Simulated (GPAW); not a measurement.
Records of electronic-structure calculations.

### AlN: optical spectrum from first principles

It takes space group P6_3mc (No. 186, hexagonal). Conventional cell: a = 3.113 Å, b = 3.113 Å, c = 4.981 Å, α = 90.00°, β = 90.00°, γ = 120.00°. Al has 4 N at 1.89 Å nearest. Nearest to N lie 4 Al at 1.89 Å. Farther neighbours and most contacts between anions are not listed.

```
method                                                                                           : DFT, LDA, plane-wave PAW (GPAW data sets), scalar-relativistic, RPA, optical limit (and 1 further level or step)
program                                                                                          : GPAW 26.7.0
settings of one run                                                                              : response mesh 12×12×6, line width 0.15 eV, local field cutoff 50 eV, cutoff 500 eV, RPA kernel
cost                                                                                             : 2 runs, 2.6 min in all on 1 thread of Arm Neoverse V1, shared host (the runs of this entry)
notes                                                                                            : The database entry behind the starting cell differs from later determinations by our own check (inner coordinate u about 0.002 short). Excitons and phonon-assisted transitions are missing; LDA gaps are as a rule too small, which pulls the onset down and ε∞ up. Distinct maxima of Im ε, read by a parabola through the highest points, lie at 7.80 eV (8.5), 8.46 eV (7.0), 10.72 eV (4.5) and 12.38 eV (4.6) for E ∥ x.
electronic dielectric constant ε∞, mean over x, y and z (by symmetry where fewer were run) (RPA) : 4.43
main peak of Im epsilon, first axis                                                              : 7.80 eV
```

At this level (LDA, RPA) AlN has a mean ε∞ = 4.43 and n = 2.10 at 1550 nm (E ∥ x), and Im ε peaks at 7.8 eV (E ∥ x). On the mesh the gap is 4.18 eV and the least direct gap 4.18 eV.

[Machine, clock and banner lines and Python warnings are left out of the logs.]

[Logs are printed without paths, hosts, clocks, repeated set-up lines and the standing remarks that a program may print on its own settings, such as how far it seeks lower states.]

[Hosts, paths, dates, database ids (printed as entryN), source tags and the programs' standing remarks are cut or masked in the printed files.]
